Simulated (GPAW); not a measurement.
# LiF (Griceite): accuracy against cost in an optics calculation

Aim: the k-mesh of the sum at mesh points that the static response and the spectrum of LiF (Griceite) need.

Program: GPAW 26.7.0. Level of theory: DFT, PBE, plane-wave PAW (GPAW data sets), scalar-relativistic, RPA, optical limit. Results are calculated unless marked as measured.

### 1. The starting structure

It takes space group Fm-3m (No. 225, cubic). Conventional cell: a = 4.028 Å, b = 4.028 Å, c = 4.028 Å, α = 90.00°, β = 90.00°, γ = 90.00°. Nearest to F lie 6 Li at 2.01 Å. Li has 6 F at 2.01 Å nearest. Farther neighbours and most contacts between anions are not listed.

### 2. Ground state

First the ground state: is it a metal or has it a gap?

gs.py

```python
from ase import Atoms
from ase.dft.bandgap import bandgap
from gpaw import GPAW, PW, FermiDirac

atoms = Atoms(['F', 'Li'],
              cell=[[0.000000000000, 2.014000000000, 2.014000000000],
                    [2.014000000000, 0.000000000000, 2.014000000000],
                    [2.014000000000, 2.014000000000, 0.000000000000]],
              scaled_positions=[[0.500000000000, 0.500000000000, 0.500000000000],
                                [0.000000000000, 0.000000000000, 0.000000000000]],
              pbc=[True, True, True])
atoms.calc = GPAW(mode=PW(550), xc='PBE', kpts={'size': (10, 10, 10), 'gamma': True},
                  occupations=FermiDirac(0.05), maxiter=150, txt='gs.txt')
print('energy (eV)', atoms.get_potential_energy())
print('Fermi level (eV)', atoms.calc.get_fermi_level())
print('valence electrons', atoms.calc.get_number_of_electrons())
print('gap (eV)', bandgap(atoms.calc, output=None)[0])
print('direct gap (eV)', bandgap(atoms.calc, direct=True, output=None)[0])
atoms.calc.write('gs.gpw')
```

Run with:

```sh
> OMP_NUM_THREADS=1 python gs.py
```

Numbers of over 12 decimals in the logs are rounded to 6 here.

What it wrote:

```text
__  _  _
 | _ |_)|_||  |
 |__||  | ||/\| - 26.7.0

Versions:
  Python: 3.12.14
  ASE:    3.29.0
  Numpy:  2.5.5
  Scipy:  1.18.1
  Libxc:  7.0.0

Input parameters:
  mode=PW(ecut=550.0),
  kpts=MonkhorstPack(size=(10, 10, 10), gamma=True),
  maxiter=150,
  occupations=Occupations(name='fermi-dirac', width=0.05, fixmagmom=False),
  xc=XC(name='PBE')

Diagonalizing LCAO Hamiltonian
Converting LCAO to pw mode

[...]
|          6 |        23.527 |     0.000 |
|          7 |        23.527 |     0.000 |

Gap: 9.069 eV
Transition (v -> c):
  (s=0, k=3, n=3, [0.20, 0.10, 0.10]) -> (s=0, k=0, n=4, [0.00, 0.00, 0.00])
Direct/indirect transitions are different
Direct gap: 9.069 eV
Transition at: (s=0, k=0, n=3, [0.00, 0.00, 0.00])

--- standard output ---
energy (eV) -9.491545
Fermi level (eV) 2.917707
valence electrons 8.0
gap (eV) 9.068642
direct gap (eV) 9.069434
[key lines of the parts left out:]
Converged in 8 steps
Free energy:      -9.491545
dipole moment: (-2.308537, -2.308537, -2.308537)  # |e|*Ang
```

Run time: 5.2 s. Hardware: 1 thread of Arm Neoverse V1, shared host; peak memory 0.12 GiB.

There is a gap, 9.07 eV on this mesh (points off the mesh can give less), so no carriers' term is needed.

### 3. Bands for the response

At the fixed density, many empty bands are solved on the mesh of the response, since the spectrum sums over them.

nscf.py

```python
from ase.dft.bandgap import bandgap
from gpaw import GPAW, FermiDirac

calc = GPAW('gs.gpw').fixed_density(kpts={'size': (17, 17, 17), 'gamma': True}, nbands=23, convergence={'bands': 17},
                                    occupations=FermiDirac(0.001), txt='nscf.txt')
print('gap (eV)', bandgap(calc, output=None)[0])
print('direct gap (eV)', bandgap(calc, direct=True, output=None)[0])
print('top band over the Fermi level (eV)', min(calc.get_eigenvalues(kpt=k)[16] for k in range(len(calc.get_ibz_k_points()))) - calc.get_fermi_level())
calc.write('full.gpw', mode='all')
```

Run with:

```sh
> OMP_NUM_THREADS=1 python nscf.py
```

What it wrote:

```text
Diagonalizing LCAO Hamiltonian
Converting LCAO to pw mode
convergence criteria:
- Maximum integral of absolute [eigenst]ate change: 4e-08 eV^2 / valence electron
maximum number of iterations: 150

SCF iterations
|iter     |      energy | eigst |  dens |
|iter:   1||             | +3.20 |       |
|iter:   2||             | +1.48 |       |
|iter:   3||             | -1.00 |       |
|iter:   4||             | -2.71 |       |
|iter:   5||             | -4.67 |       |
|iter:   6||             | -6.07 |       |
|iter:   7||             | -7.41c|       |
SCF steps: 7
  __  _  _
 | _ |_)|_||  |
 |__||  | ||/\| - 26.7.0

Versions:
  Python: 3.12.14
  ASE:    3.29.0
  Numpy:  2.5.5
  Scipy:  1.18.1
  Libxc:  7.0.0

Input parameters:
  mode=PW(ecut=550.0),
  convergence={'bands': 17},
  gpts=array([16, 16, 16]),
  kpts=MonkhorstPack(size=(17, 17, 17), gamma=True),
  maxiter=150,
  nbands=23,
  occupations=Occupations(name='fermi-dirac', width=0.001, fixmagmom=False),
  parallel={},
  xc=XC(name='PBE')

--- standard output ---
gap (eV) 9.065491
direct gap (eV) 9.069434
top band over the Fermi level (eV) 39.666154
```

The job ended after 26 s (1 thread; peak memory 0.17 GiB).

### 4. Dielectric function, RPA

Transitions between filled and empty bands, summed over the zone, give the optical response, so mesh, band count and broadening shape it.

The induced potential is part of this response.

df.py

```python
from gpaw.response.df import DielectricFunction

df = DielectricFunction('full.gpw', frequencies={'type': 'nonlinear', 'domega0': 0.03, 'omega2': 8},
                        ecut=70,
                        eta=0.12,
                        nbands=17,
                        txt='df.txt')
for direction in ['x']:
    df.get_dielectric_function(xc='RPA', direction=direction, filename=f'df_{direction}.csv')
```

Run with:

```sh
> OMP_NUM_THREADS=1 python df.py
```

What it wrote:

```text
Using integrator: PointIntegrator
NonLinearFrequencyDescriptor(from 0.000 to 72.254 eV, 509 points)
Nonperiodic BCs:  [False False False]
Using integrator: PointIntegrator
NonLinearFrequencyDescriptor(from 0.000 to 72.254 eV, 509 points)
Nonperiodic BCs:  [False False False]

Calculating chi0 body with:
    Ground state adapter containing:
    Number of spins: 1
    Number of kpoints: 4913
    Number of irreducible kpoints: 165
    Number of completely occupied states: 4
    Number of partially occupied states: 4

    Linear response parametrization:
    q_c: [0.0, 0.0, 0.0]
[...]
Calculating chi0 optical extensions with:
    Ground state adapter containing:
    Number of spins: 1
    Number of kpoints: 4913
    Number of irreducible kpoints: 165
    Number of completely occupied states: 4
    Number of partially occupied states: 4

    Linear response parametrization:
    Number of frequency points: 509
    Planewave cutoff: 70.0
    Number of bands: 17
    Number of planewaves: 15
    Broadening (eta): 0.12
Integrating chi0 head and wings.

Symmetries of q_c:
    Direct symmetries (Uq -> q): 48
    Indirect symmetries (TUq -> q): 0
In total 48 allowed symmetries.

165 groups of equivalent kpoints. 96.641563% reduction.

Integral kind: spectral function wings
```

Run time: 5.4 s. Hardware: 1 thread; peak memory 0.18 GiB.

Values under the direct gap are tails of Lorentzian lines. The Im ε, E ∥ x by photon energy; read off at these points:

photon energy (eV), Im ε, E ∥ x and a bar:
```
     0.00       0.00 
     0.50       0.00 
     1.00       0.00 
     1.50       0.00 
     2.00       0.00 
     2.50       0.00 
     3.00       0.00 
     3.50       0.00 
     4.00       0.01 
     4.50       0.01 
     5.00       0.01 
     5.50       0.01 
     6.00       0.01 
     6.50       0.01 
     7.00       0.02 
     7.50       0.02 
     8.00       0.03 
     8.50       0.05 #
     9.00       0.14 ##
     9.50       0.54 #######
    10.00       0.78 #########
    10.50       1.19 ##############
    11.00       2.26 ###########################
    11.10       2.50 ##############################
    11.50       2.38 ############################
    12.00       2.03 ########################
    12.50       1.75 #####################
    13.00       1.30 ################
    13.50       1.17 ##############
```

The Im ε, E ∥ x has its highest peak at 11.1 eV. 

### 5. K-mesh of the sum at mesh points

A plain sum over mesh points converges slowly, because sharp features of the joint density of states are sampled at few places.

df.py is that of step 4.

Each run of this series follows a band step on its own mesh, and only the first axis is run.

| k-mesh of the sum at mesh points | electronic dielectric constant ε∞, mean over x, y and z (by symmetry where fewer were run) | against the last (%) | curve against the last (%) | time | memory (GiB) |
| --- | --- | --- | --- | --- | --- |
| 7×7×7 | 1.93 | +0.01 | 22.3 | 7.1 s | 0.17 |
| 9×9×9 | 1.93 | +0.01 | 15.9 | 10 s | 0.17 |
| 10×10×10 | 1.93 | -0.01 | 15.7 | 12 s | 0.17 |
| 13×13×13 | 1.93 | +0.00 | 9.4 | 18 s | 0.17 |
| 15×15×15 | 1.93 | +0.00 | 5.8 | 24 s | 0.17 |
| 17×17×17 | 1.93 | -0.01 | 5.5 | 31 s | 0.18 |
| 20×20×20 | 1.93 | +0.00 | 3.1 | 45 s | 0.18 |
| 24×24×24 | 1.93 | +0.00 | 0.0 | 70 s | 0.19 |

The curve's departure is the area between Im ε of a run and of the last, over the area under the last, as far as both reach. Times are for 1 thread of Arm Neoverse V1, shared host, the bands' step included.

The Im ε has structure finer than the step of the table below, so its rows give means over 0.25 eV, whole bins alone (the curve runs from 0 to 14.0 eV). Peaks (eV: height): 7×7×7 9.684: 1.03, 11.252: 2.49, 11.944: 3.19, 13.339: 1.85; 15×15×15 11.252: 2.47; 24×24×24 11.103: 2.40.

The runs together. The Im ε by photon energy; means over each step:

| photon energy (eV) | 7×7×7 | 15×15×15 | 24×24×24 |
| --- | --- | --- | --- |
| 0.25 | 2.5e-4 | 2.5e-4 | 2.5e-4 |
| 0.50 | 5.1e-4 | 5.1e-4 | 5.1e-4 |
| 0.75 | 7.6e-4 | 7.6e-4 | 7.6e-4 |
| 1.00 | 0.00102 | 0.00102 | 0.00102 |
| 1.25 | 0.00129 | 0.00129 | 0.00129 |
| 1.50 | 0.00156 | 0.00156 | 0.00156 |
| 1.75 | 0.00184 | 0.00184 | 0.00184 |
| 2.00 | 0.00213 | 0.00213 | 0.00213 |
| 2.25 | 0.00243 | 0.00243 | 0.00243 |
| 2.50 | 0.00275 | 0.00274 | 0.00274 |
| 2.75 | 0.00308 | 0.00307 | 0.00307 |
| 3.00 | 0.00342 | 0.00342 | 0.00342 |
| 3.25 | 0.00379 | 0.00379 | 0.00379 |
| 3.50 | 0.00418 | 0.00418 | 0.00418 |
| 3.75 | 0.00460 | 0.00460 | 0.00460 |
| 4.00 | 0.00505 | 0.00505 | 0.00505 |
| 4.25 | 0.00554 | 0.00554 | 0.00554 |
| 4.50 | 0.00608 | 0.00607 | 0.00607 |
| 4.75 | 0.00666 | 0.00665 | 0.00665 |
| 5.00 | 0.00730 | 0.00729 | 0.00729 |
| 5.25 | 0.00802 | 0.00801 | 0.00801 |
| 5.50 | 0.00882 | 0.00880 | 0.00880 |
| 5.75 | 0.00972 | 0.00970 | 0.00970 |
| 6.00 | 0.0107 | 0.0107 | 0.0107 |
| 6.25 | 0.0119 | 0.0119 | 0.0119 |
| 6.50 | 0.0133 | 0.0133 | 0.0133 |
| 6.75 | 0.0149 | 0.0149 | 0.0149 |
| 7.00 | 0.0169 | 0.0168 | 0.0168 |
| 7.25 | 0.0192 | 0.0191 | 0.0191 |
| 7.50 | 0.0222 | 0.0221 | 0.0221 |
| 7.75 | 0.0261 | 0.0259 | 0.0259 |
| 8.00 | 0.0314 | 0.0310 | 0.0310 |
| 8.25 | 0.0391 | 0.0383 | 0.0383 |
| 8.50 | 0.0525 | 0.0500 | 0.0500 |
| 8.75 | 0.0869 | 0.0737 | 0.0736 |
| 9.00 | 0.212 | 0.151 | 0.153 |
| 9.25 | 0.229 | 0.352 | 0.348 |
| 9.50 | 0.516 | 0.535 | 0.531 |
| 9.75 | 0.815 | 0.659 | 0.691 |
| 10.00 | 0.734 | 0.888 | 0.830 |
| 10.25 | 1.05 | 0.929 | 0.991 |
| 10.50 | 1.44 | 1.26 | 1.22 |
| 10.75 | 1.50 | 1.49 | 1.54 |
| 11.00 | 1.79 | 2.16 | 2.12 |
| 11.25 | 2.31 | 2.37 | 2.37 |
| 11.50 | 2.09 | 2.29 | 2.29 |
| 11.75 | 1.76 | 2.09 | 2.12 |
| 12.00 | 2.95 | 1.98 | 1.96 |
| 12.25 | 2.24 | 1.87 | 1.77 |
| 12.50 | 1.57 | 1.51 | 1.68 |
| 12.75 | 0.738 | 1.54 | 1.44 |
| 13.00 | 1.03 | 1.32 | 1.41 |
| 13.25 | 1.50 | 1.37 | 1.22 |
| 13.50 | 1.36 | 1.08 | 1.12 |
| 13.75 | 0.805 | 0.893 | 1.04 |

Even the cheapest run, 7×7×7, lies within 1 % of the last. The whole curve is within 5 % from 20×20×20 on.

### 6. Outcome

```json
{
  "k-mesh of the sum at mesh points": "7×7×7 (1.930, 7.1 s)"
}
```

**Reading.** Settings that hold the static response within 1 %: k-mesh of the sum at mesh points: 7×7×7. The cheapest run is off by 0.0 %. For the whole curve within 5 %: k-mesh of the sum at mesh points: 20×20×20. The other settings weren't varied here. Convergence concerns the numerics only. Excitons and phonon-assisted transitions are missing; PBE gaps are as a rule too small, which pulls the onset down and ε∞ up. The sum runs over mesh points, so small or evenly spaced maxima can still be ripples of the mesh. In this version of GPAW the matrix elements of the optical limit are incomplete, which can lower ε − 1 by up to a tenth where first-row anions or d states rule, and shift it by more in d metals.

[Machine, clock and banner lines and Python warnings are left out of the logs.]

[Logs are printed without paths, hosts, clocks, repeated set-up lines and the standing remarks that a program may print on its own settings, such as how far it seeks lower states.]

[Hosts, paths, dates, database ids (printed as entryN), source tags and the programs' standing remarks are cut or masked in the printed files.]
